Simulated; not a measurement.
## Angle-resolved view of the (211) face of bcc Ba (8-atom slab)

How far below the vacuum do the levels of the (211) face of bcc Ba (8-atom slab) lie, and where along the normal do they sit? Spin–orbit coupling is left out of the bands unless a step names it.

Method: DFT, PBE, plane-wave PAW, default files, scalar-relativistic.

Most raw output is cut from this account.

The database entry behind the starting cell differs from later determinations by our own check (0.1 to 0.3 % short, probably kX units), so it need not match the best structure at ambient conditions.

### Step 1. The structure

Symmetry: Im-3m, No. 229, cubic system. Conventional cell: a = 5.013 Å, b = 5.013 Å, c = 5.013 Å, α = 90.00°, β = 90.00°, γ = 90.00°. Nearest to Ba lie 8 Ba at 4.34 Å.

### Step 2. The crystal that the slab is cut from

The crystal itself, as given and without relaxation, is the reference for what the surface changes.

The input, input.yaml:

```yaml
crystal:
  lattice:
    - [-2.5065, 2.5065, 2.5065]
    - [2.5065, -2.5065, 2.5065]
    - [2.5065, 2.5065, -2.5065]
  atoms:
    - { symbol: Ba, position: [0.0, 0.0, 0.0] }
kpoints:
  mp_grid: { grid: [12, 12, 12] }
scf:
  occupations: { method: fermi_dirac, width: 0.05 }
  n_extra_bands: 12
hamiltonian:
  xc: pbe
  pseudopotentials: { kind: paw }
output:
  forces: true
  stress: true
  efg: { contact_densities: true }
  dos:
    projected: true
    de: 0.05
    e_range: [-30, 12]
    nscf_kmesh: { grid: [16, 16, 16] }
```

Started as:

```
> dft run input.yaml --threads 4 --pin off --max-ram 12288MiB --backend cpu --events-out ev --progress --plain --runs-dir out
```

Run time: 3.1 s. Hardware: 4 threads of Arm Neoverse V1, shared host; peak memory 0.41 GiB; 9.5 s of CPU time.

Numbers from this step:

| Item | Value |
| --- | --- |
| free energy | -5949.5451 eV |
| energy at zero smearing | -5949.5398 eV |
| smearing term TS | 0.01059 eV |
| Fermi energy | 5.833 eV |
| symmetry operations | 48 |
| pressure | 0.03889 GPa |
| zero of energy | Fermi level |
| share of occupied states in no projected shell | 0.0594 of the occupied states in the window |
| DOS at the Fermi level | 1.199 states/eV/cell |

The spectra weight each projected shell by its atomic cross section (Dirac–Hartree–Slater) and angular factor, for linear light with the analyser at 30° from the polarisation. Broadening, on top of any smearing of the DOS itself: a Gaussian of 0.3 eV and a Lorentzian of 0.1 eV plus 0.08 times the binding energy (full widths), Fermi edge at 300 K. Curves are cut 10 eV under the photon energy, above any shell that the free atom's threshold puts out of reach, or at the lower edge of the window: 11.2 eV at 21.2 eV, 30 eV at 60 eV, 30 eV at 100 eV, 30 eV at 1486.7 eV and 30 eV at 5414.7 eV. Dipole terms alone, which is rough above 3 keV; no background, satellites or final-state effects.

How the area divides among the shells (%):

```
 shell  21.2 eV  60 eV  100 eV  1486.7 eV  5414.7 eV
 Ba 5s      0.0   15.7    41.5       21.0       27.4
 Ba 6s      2.3    3.1     5.1        1.9        2.4
 Ba 5p      0.0   74.2    52.0       74.8       69.5
Ba 5d*     97.4    7.0     1.3        2.3        0.7
```

At the Fermi level the DOS is 1.20 states/eV a cell.

### Step 3. Relaxing the atoms

System of this step: Ba. The cell holds 8 atoms: 8 Ba. Cell: a = 8.313 Å, b = 11.209 Å, c = 30.326 Å, α = 90.0°, β = 90.0°, γ = 160.7°. It derives from Ba. How the cell was made: stoichiometric; both faces alike. Regions: L1, 1 atom (1 Ba); L2, 1 atom (1 Ba); L3, 1 atom (1 Ba); mid, 2 atoms (2 Ba); rest, 3 atoms (3 Ba). Vacuum lies along c.

The cut or typed positions aren't at rest, and spectra shift with geometry, so the relaxation comes first. 2 atoms are held to stand for the bulk.

The input, input.yaml:

```yaml
crystal:
  lattice:
    - [8.313120037, 0.0, 0.0]
    - [-10.5803345926, 3.7023458657, 0.0]
    - [0.0, 0.0, 30.3258407607]
  atoms:
    - { symbol: Ba, position: [0.083333333, 0.083333333, 0.736198575] }
    - { symbol: Ba, position: [0.75, 0.25, 0.668713268] }
    - { symbol: Ba, position: [0.416666667, 0.416666667, 0.601227961] }
    - { symbol: Ba, position: [0.083333333, 0.583333333, 0.533742654] }
    - { symbol: Ba, position: [0.75, 0.75, 0.466257346] }
    - { symbol: Ba, position: [0.416666667, 0.916666667, 0.398772039] }
    - { symbol: Ba, position: [0.083333333, 0.083333333, 0.331286732] }
    - { symbol: Ba, position: [0.75, 0.25, 0.263801425] }
kpoints:
  mp_grid: { grid: [12, 12, 1] }
scf:
  occupations: { method: fermi_dirac, width: 0.05 }
  n_extra_bands: 8
hamiltonian:
  xc: pbe
  pseudopotentials: { kind: paw }
output:
  forces: true
  write_potential: true
  volumetric_format: []
relax:
  f_tol: 0.03
  max_steps: 45
  constraints: [{ sites: [3, 4] }]
```

Elapsed: 2.2 min, on 4 threads; peak memory 2.4 GiB; 8.8 min of CPU time.

Step by step:

```csv
step,energy less that of the first step (eV),largest force component (eV/Å)
1,0.0000,0.1194
2,-0.0244,0.0957
3,-0.0609,0.0100
```

Forces are held to the 4 operations that the run works with; a distortion that breaks them can't arise in this run.

The atoms that moved most (Å):

```csv
atom,dx,dy,dz,length
Ba7,-0.129,0.210,0.012,0.246
Ba2,0.129,-0.210,-0.012,0.246
Ba1,-0.099,0.161,-0.106,0.217
Ba8,0.099,-0.161,0.106,0.217
Ba6,0.010,-0.017,0.014,0.024
Ba3,-0.010,0.017,-0.014,0.024
```

Numbers from this step:

```yaml
free_energy: -47594.9300 eV
energy_at_zero_smearing: -47594.8824 eV
smearing_term_ts: 0.09519 eV
fermi_energy: 2.154 eV
symmetry_operations: 4
work_function_upper_face: 2.353 eV
work_function_lower_face: 2.353 eV
```

The relaxation ends 7.6 meV an atom lower, with a largest force component of 0.0100 eV/Å on the free atoms.

### Step 4. Layer-resolved bands, DOS and potential

This is the main run. States are solved along the surface zone's path and weighed by where they lie along the normal, since photoemission sees the top layers.

The input, input.yaml:

```yaml
crystal:
  lattice:
    - [8.313120037, 0.0, 0.0]
    - [-10.5803345926, 3.7023458657, 0.0]
    - [0.0, 0.0, 30.3258407607]
  atoms:
    - { symbol: Ba, position: [0.1269207663, 0.1269207663, 0.7326960249] }
    - { symbol: Ba, position: [0.6933194955, 0.1933194955, 0.6683091218] }
    - { symbol: Ba, position: [0.4212812492, 0.4212812492, 0.6007798633] }
    - { symbol: Ba, position: [0.0833333332, 0.5833333332, 0.533742654] }
    - { symbol: Ba, position: [0.7500000002, 0.7500000002, 0.466257346] }
    - { symbol: Ba, position: [0.4120520842, 0.9120520842, 0.3992201367] }
    - { symbol: Ba, position: [0.1400138378, 0.1400138378, 0.3316908782] }
    - { symbol: Ba, position: [0.7064125671, 0.2064125671, 0.2673039751] }
kpoints:
  mp_grid: { grid: [14, 14, 1] }
scf:
  occupations: { method: fermi_dirac, width: 0.05 }
  n_extra_bands: 28
hamiltonian:
  xc: pbe
  pseudopotentials: { kind: paw }
output:
  forces: true
  write_potential: true
  volumetric_format: []
  efg: { contact_densities: true }
  dos:
    projected: true
    de: 0.05
    e_range: [-30, 12]
    method: { smearing: { sigma: 0.15, scheme: gaussian } }
  eigenstates:
    kpoints:
      - [0.5, 0.0, 0.0]
      - [0.45833333, 0.0, 0.0]
      - [0.41666667, 0.0, 0.0]
      - [0.375, 0.0, 0.0]
      - [0.33333333, 0.0, 0.0]
      - [0.29166667, 0.0, 0.0]
      # [... 40 more points ...]
      - [0.25, -0.25, 0.0]
      - [0.375, -0.375, 0.0]
    e_range: [-8.0, 4.0]
    unfold:
      supercell_matrix: [[1, 0, 0], [0, 1, 0], [0, 0, 1]]
      layers:
        axis: 3
        edges: [0.135404, 0.365455, 0.401848, 0.598152, 0.634544, 0.864596]
```

Wall time 2.4 min (4 threads); peak memory 3.8 GiB; 9.7 min of CPU time.

Numbers from this step:

```
free energy                                    : -47594.9294 eV
energy at zero smearing                        : -47594.8817 eV
smearing term TS                               : 0.09552 eV
share of occupied states in no projected shell : 0.0596 of the occupied states in the window
DOS at the Fermi level                         : 11.93 states/eV/cell
work function, upper face                      : 2.354 eV
work function, lower face                      : 2.354 eV
```

A(k,E), total over k along the path and E. Zero: Fermi level.

Ten even steps from '_' (0.0 eV⁻¹) to '@' (16.0 eV⁻¹), each cell a mean:
```
==========++++====++====----==++++==========--====++========
::----================--====::--====----================--::
::::--==++++++++++++++====++==++++==::::--======++++++++++==
++++**##%%%%##**##******####@@%%**++++++****############%%@@
**********++**************++==++**####**++++************++==
**++++==::::------==++++++++::::--++++++++++++==------::::::
++====--------::::----====--..::--::--==++++==------::::::..
::::::----::::::......::::::----....::::::::::::::::::::::--
____....................__..--::......________............--
__________..........________........____________............
____________......__________________________________......__
____________________________________________________________
____________________________________________________________
____________________________________________________________
____________________________________________________________
____________________________________________________________
____________________________________________________________
____________________________________________________________
____________________________________________________________
____________________________________________________________
____________________________________________________________
____________________________________________________________
```
Columns: k along the path (Å⁻¹) from 0 to 4.40 (not evenly spaced); rows upwards: E (eV) from -7.7 to 2.55.

A(k,E), top over k along the path and E. Zero: Fermi level.

Ten even steps from '_' (0.01 eV⁻¹) to '@' (4.13 eV⁻¹), each cell a mean:
```
++++++====++++++++++++++====**++++++++++++++======++++++++**
--================++++==****::==++++====++**++==========--::
::--==++++++++++++++++==++**==++++==::::--==++==++++++++++==
==++##%%@@%%################@@@@##**++++**##%%%%%%%%####%%@@
******##************##**++++++++##%%##****++**####******++++
##****==----------==++++++++----==++++****++++====----------
++======----------------====..::--::--==++======--------::..
::::::----::::........::::::----....::::....::::::....::::--
______................____..--::......__________..........--
__________..........________........______________..........
____________......__________________________________......__
____________________________________________________________
____________________________________________________________
____________________________________________________________
____________________________________________________________
____________________________________________________________
____________________________________________________________
____________________________________________________________
____________________________________________________________
____________________________________________________________
____________________________________________________________
____________________________________________________________
```
Columns: k along the path (Å⁻¹) from 0 to 4.40 (not evenly spaced); rows upwards: E (eV) from -7.7 to 2.55.

A(k,E), middle over k along the path and E. Zero: Fermi level.

Ten even steps from '0' (0.01 eV⁻¹) to '9' (5.50 eV⁻¹), each cell a mean:
```
123334323433322343323323343222
122333334332321233212333433321
223344444543344454222333554444
566677666556679865566666666689
656665566666653466665666656644
445422223345551135544454322211
654333222334431233356543332221
222332222112223321122233222223
001111111111013111110001111112
000001110110001111000000111111
000000111100000000000000011110
000000000000000000000000000000
000000000000000000000000000000
000000000000000000000000000000
000000000000000000000000000000
000000000000000000000000000000
000000000000000000000000000000
000000000000000000000000000000
000000000000000000000000000000
000000000000000000000000000000
000000000000000000000000000000
000000000000000000000000000000
```
Columns: k along the path (Å⁻¹) from 0 to 4.40 (not evenly spaced); rows upwards: E (eV) from -7.7 to 2.55.

Peaks of A(k,E) at the labelled points: for each region the eleven nearest the zero at most, each over 6 % of that point's highest, and the highest may be left out; weight and spread sum the levels within three half widths or 0.3 eV, so near peaks share levels. Peaks of the spectral function, the first 40 of 68 rows:

| point | weight on | E (eV) | A (1/eV) | weight near the peak | rms spread of levels (eV) |
| --- | --- | --- | --- | --- | --- |
| (½,0) | total | -0.26 | 11.04 | 13 | 0.326 |
| (½,0) | total | 0.34 | 10.69 | 14 | 0.367 |
| (½,0) | total | 0.74 | 9.516 | 12 | 0.297 |
| (½,0) | total | 2.26 | 7.18 | 7 | 0.279 |
| (½,0) | top | -0.12 | 3.093 | 4.164 | 0.329 |
| (½,0) | top | 0.3 | 3.47 | 4.257 | 0.351 |
| (½,0) | top | 0.8 | 2.177 | 3.294 | 0.365 |
| (½,0) | top | 2.26 | 2.741 | 2.648 | 0.261 |
| (½,0) | middle | -0.4 | 4.137 | 4.048 | 0.268 |
| (½,0) | middle | 0.72 | 3.794 | 4.115 | 0.273 |
| Γ | total | -2.58 | 2.255 | 2 | 0.182 |
| Γ | total | -2.26 | 2.416 | 3 | 0.377 |
| Γ | total | -1.7 | 2.365 | 2 | 0.277 |
| Γ | total | -0.22 | 4.983 | 5 | 0.356 |
| Γ | total | 0.62 | 12.53 | 13 | 0.241 |
| Γ | total | 1.68 | 8.216 | 9 | 0.337 |
| Γ | total | 2.36 | 8.252 | 10 | 0.358 |
| Γ | top | -2.26 | 0.766 | 0.847 | 0.35 |
| Γ | top | -1.7 | 0.723 | 0.682 | 0.276 |
| Γ | top | -0.22 | 1.423 | 1.44 | 0.349 |
| Γ | top | 0.66 | 3.245 | 3.756 | 0.284 |
| Γ | top | 1.72 | 2.256 | 2.382 | 0.297 |
| Γ | top | 2.38 | 2.535 | 2.554 | 0.321 |
| Γ | middle | -2.6 | 0.96 | 0.642 | 0.144 |
| Γ | middle | -1.7 | 0.788 | 0.473 | 0.243 |
| Γ | middle | -0.72 | 1.478 | 1.652 | 0.323 |
| Γ | middle | -0.18 | 1.551 | 1.583 | 0.37 |
| Γ | middle | 0.6 | 4.203 | 4.361 | 0.238 |
| Γ | middle | 1.64 | 2.599 | 2.404 | 0.274 |
| (0,½) | total | -0.16 | 9.925 | 10 | 0.256 |
| (0,½) | total | 0.18 | 9.443 | 12 | 0.361 |
| (0,½) | total | 1.06 | 11.93 | 12 | 0.25 |
| (0,½) | total | 1.84 | 9.616 | 8 | 0.223 |
| (0,½) | top | -0.18 | 2.625 | 3.016 | 0.321 |
| (0,½) | top | 0.18 | 2.333 | 2.853 | 0.35 |
| (0,½) | top | 1.1 | 3.528 | 3.287 | 0.245 |
| (0,½) | top | 1.84 | 3.363 | 2.818 | 0.211 |
| (0,½) | middle | -0.74 | 2.301 | 2.801 | 0.279 |
| (0,½) | middle | -0.16 | 3.503 | 3.285 | 0.222 |
| (0,½) | middle | 0.16 | 3.539 | 4.801 | 0.37 |

The DOS has structure finer than the step of the table below, so its rows give means over 2 eV, whole bins alone (the curve runs from -30.0 to 2.33 eV). Peaks (eV: height): total -28.9: 36.0, -14.7: 36.4, -14.0: 73.1, 0.8: 33.2; Ba 5d* 0.8: 32.0; Ba 6s -0.7: 7.97; Ba 6p -0.9: 0.172; Ba 5p -14.7: 36.2, -14.0: 72.7.

* holds the states left over by the projection beside any projected weight of its own. DOS against E, zero at the Fermi level; means over each step; values in states/eV/cell:

```csv
E (eV),total,Ba 5d*,Ba 6s,Ba 6p,Ba 5p,Ba 5s
-28,5.24,0,0.0658,0,2.9e-4,5.18
-26,0,0,0,0,0,0
-24,0,0,0,0,0,0
-22,0,0,0,0,0,0
-20,0,0,0,0,0,0
-18,0,0,0,0,0,0
-16,0.0210,0,1.2e-4,0,0.0209,0
-14,24.0,0,0.140,0,23.8,0
-12,0,0,0,0,0,0
-10,0,0,0,0,0,0
-8,0,0,0,0,0,0
-6,0,0,0,0,0,0
-4,0,0,9.1e-6,0,0,0
-2,2.19,0.0978,2.04,0.0554,0,0
0,17.3,13.1,4.10,0.0729,0,0
```

Sums over each group's atoms; a table of it gives point samples, which can step over narrow peaks. Table of DOS of the group by E, zero at the Fermi level; 7 of 20 lines; values in states/eV:

```csv
E (eV),other layers: Ba 6s,middle: Ba 6s,layer 1: Ba 6s,layer 2: Ba 6s,layer 3: Ba 6s,other layers: Ba 6p,middle: Ba 6p
-29,0.0823,0.0729,0.0187,0.0261,0.0375,0,0
-28,0,0,0,0,0,0,0
-27,0,0,0,0,0,0,0
-26,0,0,0,0,0,0,0
-25,0,0,0,0,0,0,0
-24,0,0,0,0,0,0,0
-23,0,0,0,0,0,0,0
-22,0,0,0,0,0,0,0
-21,0,0,0,0,0,0,0
-20,0,0,0,0,0,0,0
-19,0,0,0,0,0,0,0
-18,0,0,0,0,0,0,0
-17,0,0,0,0,0,0,0
-16,0,0,0,0,0,0,0
-15,0.00634,4.3e-4,0.00127,0.00267,0.00240,0,0
-14,0.120,0.134,0.0248,0.0374,0.0575,0,0
-13,0,0,0,0,0,0,0
-12,0,0,0,0,0,0,0
-11,0,0,0,0,0,0,0
-10,0,0,0,0,0,0,0
-9,0,0,0,0,0,0,0
-8,0,0,0,0,0,0,0
-7,0,0,0,0,0,0,0
-6,0,0,0,0,0,0,0
-5,0,0,0,0,0,0,0
-4,0,0,0,0,0,0,0
-3,8.0e-4,9.5e-4,1.5e-4,2.6e-4,3.9e-4,5.6e-6,1.7e-6
-2,0.729,0.384,0.206,0.268,0.255,0.0145,0.0144
-1,2.19,1.52,0.749,0.706,0.734,0.0543,0.0467
0,1.38,0.826,0.584,0.355,0.447,0.0152,0.00893
1,0.375,0.150,0.154,0.125,0.0957,0.00947,0.00757
2,0.282,0.102,0.147,0.0577,0.0778,0.00253,0.00165
```

Simulated valence spectra by photon energy, shown to 13 eV, since a deeper line would dwarf them at some energies; the 100 % can be that line's tail at the edge; this run's widths, added to any smearing of the DOS itself: Gaussian 0.15 eV, Lorentzian 0.2 eV plus 0.03 an eV of depth. The intensity by binding energy, zero at the Fermi level; values in % of the maximum within 13 eV:

```csv
binding energy (eV),21.2 eV,60 eV,1486.7 eV,5950 eV
-1.0,1.67,2.30,2.03,1.56
-0.5,4.93,5.60,4.44,2.94
0.0,61.1,59.6,42.7,22.2
0.5,66.6,74.3,57.1,39.0
1.0,18.7,30.4,26.3,25.1
1.5,4.94,13.7,12.5,14.2
2.0,1.86,7.13,7.25,8.64
2.5,0.859,3.35,3.84,4.46
3.0,0.462,1.75,2.00,2.06
3.5,0.310,1.48,1.76,1.76
4.0,0.226,1.43,1.75,1.75
4.5,0.173,1.45,1.83,1.83
5.0,0.136,1.53,1.96,1.96
5.5,0.110,1.64,2.13,2.14
6.0,0.0914,1.80,2.34,2.36
6.5,0.0769,1.99,2.62,2.63
7.0,0.0656,2.23,2.95,2.96
7.5,0.0566,2.54,3.37,3.38
8.0,0.0493,2.92,3.90,3.91
8.5,0.0434,3.41,4.58,4.58
9.0,0.0385,4.04,5.46,5.46
9.5,0.0344,4.89,6.65,6.64
10.0,0.0309,6.04,8.29,8.27
10.5,0.0279,7.68,10.6,10.6
11.0,0.0253,10.1,14.2,14.2
11.5,-,14.0,20.0,19.9
12.0,-,20.6,30.4,30.3
12.5,-,33.8,52.0,51.9
```

(Part 1 of 2 ends here.)

[Logs are printed without paths, hosts, clocks, repeated set-up lines and the standing remarks that a program may print on its own settings, such as how far it seeks lower states.]

[Hosts, paths, dates, database ids (printed as entryN), source tags and the programs' standing remarks are cut or masked in the printed files.]

[Maps of the electrostatic potential energy from the program leave out the sawtooth potential of an applied field or a dipole correction, so their vacuum need not be flat; work functions include it.]
